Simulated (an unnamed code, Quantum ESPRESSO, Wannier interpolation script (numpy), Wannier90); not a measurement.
# TiOs in the unnamed code and in Quantum ESPRESSO with Wannier90, part 2 of 2

Aim: run one cell of TiOs through two programs and see how far the Hall conductivities agree.

unnamed code, and Quantum ESPRESSO with Wannier90; PBE, plane waves, spinors with spin–orbit coupling; Wannier interpolation.

So far. Step 4 (Berry-phase sums): On the meshes from coarse to fine the spin Hall component z:xy at 300 K reads -38, -38 and -38 (hbar/e) S/cm. The last step changes it by under 1 %, so at the Fermi energy the sum has settled for this model. Step 5 (SCF on spinors, Quantum ESPRESSO): The run, held to time reversal, converged; its Fermi energy lies at 20.56 eV on this program's zero.

### 9. Interpolation on dense meshes

Level of this step: Wannier interpolation of PBE plane-wave DFT on spinors with spin-orbit coupling, PseudoDojo norm-conserving fully relativistic potentials; rigid bands, intrinsic parts (Wannier interpolation script (numpy)).

The same sums are made on Wannier90's model.

A script takes Wannier90's subspace and gauge as they are, with no iterations of its own, and reads the exact spin matrices. Pairs of states closer than 0.02 eV are damped in the spin and orbital sums (the key broadening serves the optics alone). Meshes are rounded to multiples of the Wannier mesh, and the results are averaged over the point group, which imposes its zeros and equalities. The key l_leaves_out drops the listed p shells from the orbital operator. 

berry.in reads:

```
seed = w
model = wannier90
reduce_mesh = true
fermi_energy = 20.55909
temperature = 300
threads = 2
electrons = 12
meshes = 25 25 25  55 55 55  80 80 80
outer_window = 11.77 65.19
frozen_window = 11.77 23.56
l_leaves_out = 2 5  # p shells of the metals
broadening = 0.05
```

Started as:

```bash
$ python berry.py berry.in
```

The program printed:

```text
Wannier interpolation of Berry-phase quantities

 bands 74, functions 36, k-points 125 (5 5 5), neighbours 6
 states in the outer window: 68 to 72; frozen: 16 to 22
 subspace: Omega_I = 28.7715 A^2 [...]; least singular value of the projections 9.29e-02; [...]; share on the trial orbitals 0.9874
 total spread 49.4899 A^2
   n      centre (A)                     spread (A^2)
   1    1.5400    1.5400    1.5400     2.0589
   2    1.5400    1.5400    1.5400     2.0589
   3    1.5400    1.5400    1.5400     2.0164
   4    1.5400    1.5400    1.5400     2.0164
   5    1.5400    1.5400    1.5400     2.0164
   6    1.5400    1.5400    1.5400     2.0164
[...]
sums are averaged over 96 operations of the point group (48 with time reversal)
 Fermi level of the model for 12 electrons at 300 K: 20.5308 eV (-28 meV from the typed one)
 model ready after 7 s

 anomalous Hall conductivity at the Fermi level (S/cm)
   mesh            T = 0: yz          zx          xy    |  T: yz          zx          xy       seconds   points summed
   25   25   25          0.0         0.0         0.0  |         0.0         0.0         0.0      19.3     15625
   55   55   55          0.0         0.0         0.0  |         0.0         0.0         0.0       8.8      7000
   80   80   80          0.0         0.0         0.0  |         0.0         0.0         0.0      25.6     20625
 mesh 25 25 25: spin Hall z:xy x:yz y:zx     -34.0     -34.0     -34.0; orbital    3370.5    3370.5    3370.5; Nernst   0.000   0.000   0.000
 mesh 55 55 55: spin Hall z:xy x:yz y:zx     -34.4     -34.4     -34.4; orbital    3371.4    3371.4    3371.4; Nernst   0.000   0.000   0.000
 mesh 80 80 80: spin Hall z:xy x:yz y:zx     -34.7     -34.7     -34.7; orbital    3371.3    3371.3    3371.3; Nernst   0.000   0.000   0.000
 largest part removed by the averaging on the shifted mesh 25 25 25 (noise of model and mesh): ahc 0, shc 1, ohc 8

 at the Fermi level, T = 300 K: states below 12.000, density of states 0.384 /eV a cell
[...]
plasma energies xx yy zz (eV):    4.305    4.305    4.305
[...]
spin Hall conductivity ((hbar/e) S/cm); rows current, columns field
   x         0.0        0.0        0.0
             0.0        0.0      -34.7
             0.0       34.7        0.0
   y         0.0        0.0       34.7
             0.0        0.0        0.0
           -34.7        0.0        0.0
   z         0.0      -34.7        0.0
            34.7        0.0        0.0
             0.0        0.0        0.0
 orbital (atom-centred) Hall conductivity ((hbar/e) S/cm); rows current, columns field
   x         0.0        0.0        0.0
             0.0        0.0     3371.3
             0.0    -3371.3        0.0
   y         0.0        0.0    -3371.3
             0.0        0.0        0.0
          3371.3        0.0        0.0
   z         0.0     3371.3        0.0
         -3371.3        0.0        0.0
             0.0        0.0        0.0
[...]
done after 61 s
```

Elapsed: 62 s, on 2 threads of Arm Neoverse V2, shared host; peak memory 0.59 GiB; 2 min of CPU time.

Counting electrons on the dense mesh moves the Fermi energy by -28 meV from the typed one; the mesh and smearing of the self-consistent run and the miss of the model all enter. All sums of the script use the moved value.

The model follows the run's bands within 1.5 eV of the Fermi energy to 23 meV r.m.s. and 98 meV at worst, inside the 50 and 400 meV that were set as limits.

On the meshes from coarse to fine the spin Hall component z:xy at 300 K reads -34, -34 and -35 (hbar/e) S/cm. The last step changes it by under 1 %, so at the Fermi energy the sum has settled for this model.

### 10. Side by side

Potentials: PAW in the unnamed code, norm-conserving in Quantum ESPRESSO. Cutoffs 420 and 966 eV, self-consistent meshes 7×7×7 and 7×7×7, smearing 0.05 and 0.05 eV.

```
                                              quantity  unnamed  Quantum ESPRESSO
                spin Hall conductivity ((hbar/e) S/cm)      -38               -35
miss along the path near the Fermi energy, r.m.s. (eV)  0.02686            0.0226
```

The runs together, line z:xy. Table of spin Hall conductivity, z:xy by shift of the Fermi energy, zero at the neutral filling; values in (hbar/e) S/cm:

```
shift of the Fermi energy (eV)  unnamed  Quantum ESPRESSO
                         -1.50     702               749
                         -1.35     252               265
                         -1.20    75.2              74.7
                         -1.05    -3.2              -9.2
                         -0.95    -3.3             -12.4
                         -0.80    12.9               3.3
                         -0.65    48.2              42.4
                         -0.50      98              95.7
                         -0.35    54.9              61.3
                         -0.20    -8.9              -4.3
                         -0.05     -33             -29.5
                          0.00   -38.5             -34.7
                          0.05   -42.9             -38.9
                          0.20   -49.5             -44.8
                          0.35   -41.6             -36.2
                          0.50      -6                 1
                          0.65    -9.8              -1.3
                          0.80     135               119
                          0.95     251               254
                          1.05     293               293
                          1.20     355               364
                          1.35     162               207
                          1.50     171               192
```

### 11. Size in conductance quanta

The volume an atom is 14.61 Å³, and its cube root, d = 2.44 Å, serves as a length scale. One conductance quantum over that length gives (e²/h)/d = 3.874×10⁻⁵ S / 2.44×10⁻⁸ cm = 1588 S/cm. The computed -35 (ħ/e) × S/cm is -0.02 of that. For a sample with a resistivity of 50 μΩ cm (σ = 2×10⁴ S/cm, a value assumed for the example) the spin Hall angle, θ = (2e/ħ) σ_s/σ, would be 2 × -35/20000 = -0.35 %; authors who leave out the factor 2 quote half of that.

### 12. Results

```json
{
 "spin Hall conductivity, the unnamed code": "-38 (hbar/e) S/cm",
 "spin Hall conductivity, Quantum ESPRESSO": "-35 (hbar/e) S/cm"
}
```

**Reading.** At the Fermi energy the spin Hall values are small in both programs, -38 and -35. Over the scan the two curves (z:xy) lie furthest apart at a shift of -1.45 eV (541 against 590), which is 6.5 % of the larger curve's peak. Both models are summed by one script on like meshes, so this tests the states and the Wannier functions, not the sum. The spin operators differ too: projected for the unnamed code, exact for Quantum ESPRESSO. postw90, at 0 K, on coarse meshes and at the typed Fermi energy (+28 meV from the one used above), gives a spin Hall component z:xy of -45.8 on 15×15×15; sums at 0 K on such meshes scatter, so these are rough checks. The orbital Hall values in the logs, 3528 and 3371, use the same shells but different trial orbitals. Only the intrinsic part is computed; wherever there are carriers, scattering adds side-jump and skew parts of either sign.

[Logs and program files are shortened in this print: banners, set-up blocks, solver, clock and traceback lines can be left out without a mark of their own.]

[Logs are printed without paths, hosts, clocks, repeated set-up lines and the standing remarks that a program may print on its own settings, such as how far it seeks lower states.]

[Hosts, paths, dates, database ids (printed as entryN), source tags and the programs' standing remarks are cut or masked in the printed files.]

[Where a cell is said to come from a database of computed structures, the database is the Materials Project.]

[Lattice constants of own cells that a recipe calls measured were typed without a cited source.]

[This study's Quantum ESPRESSO runs used version 7.5.]
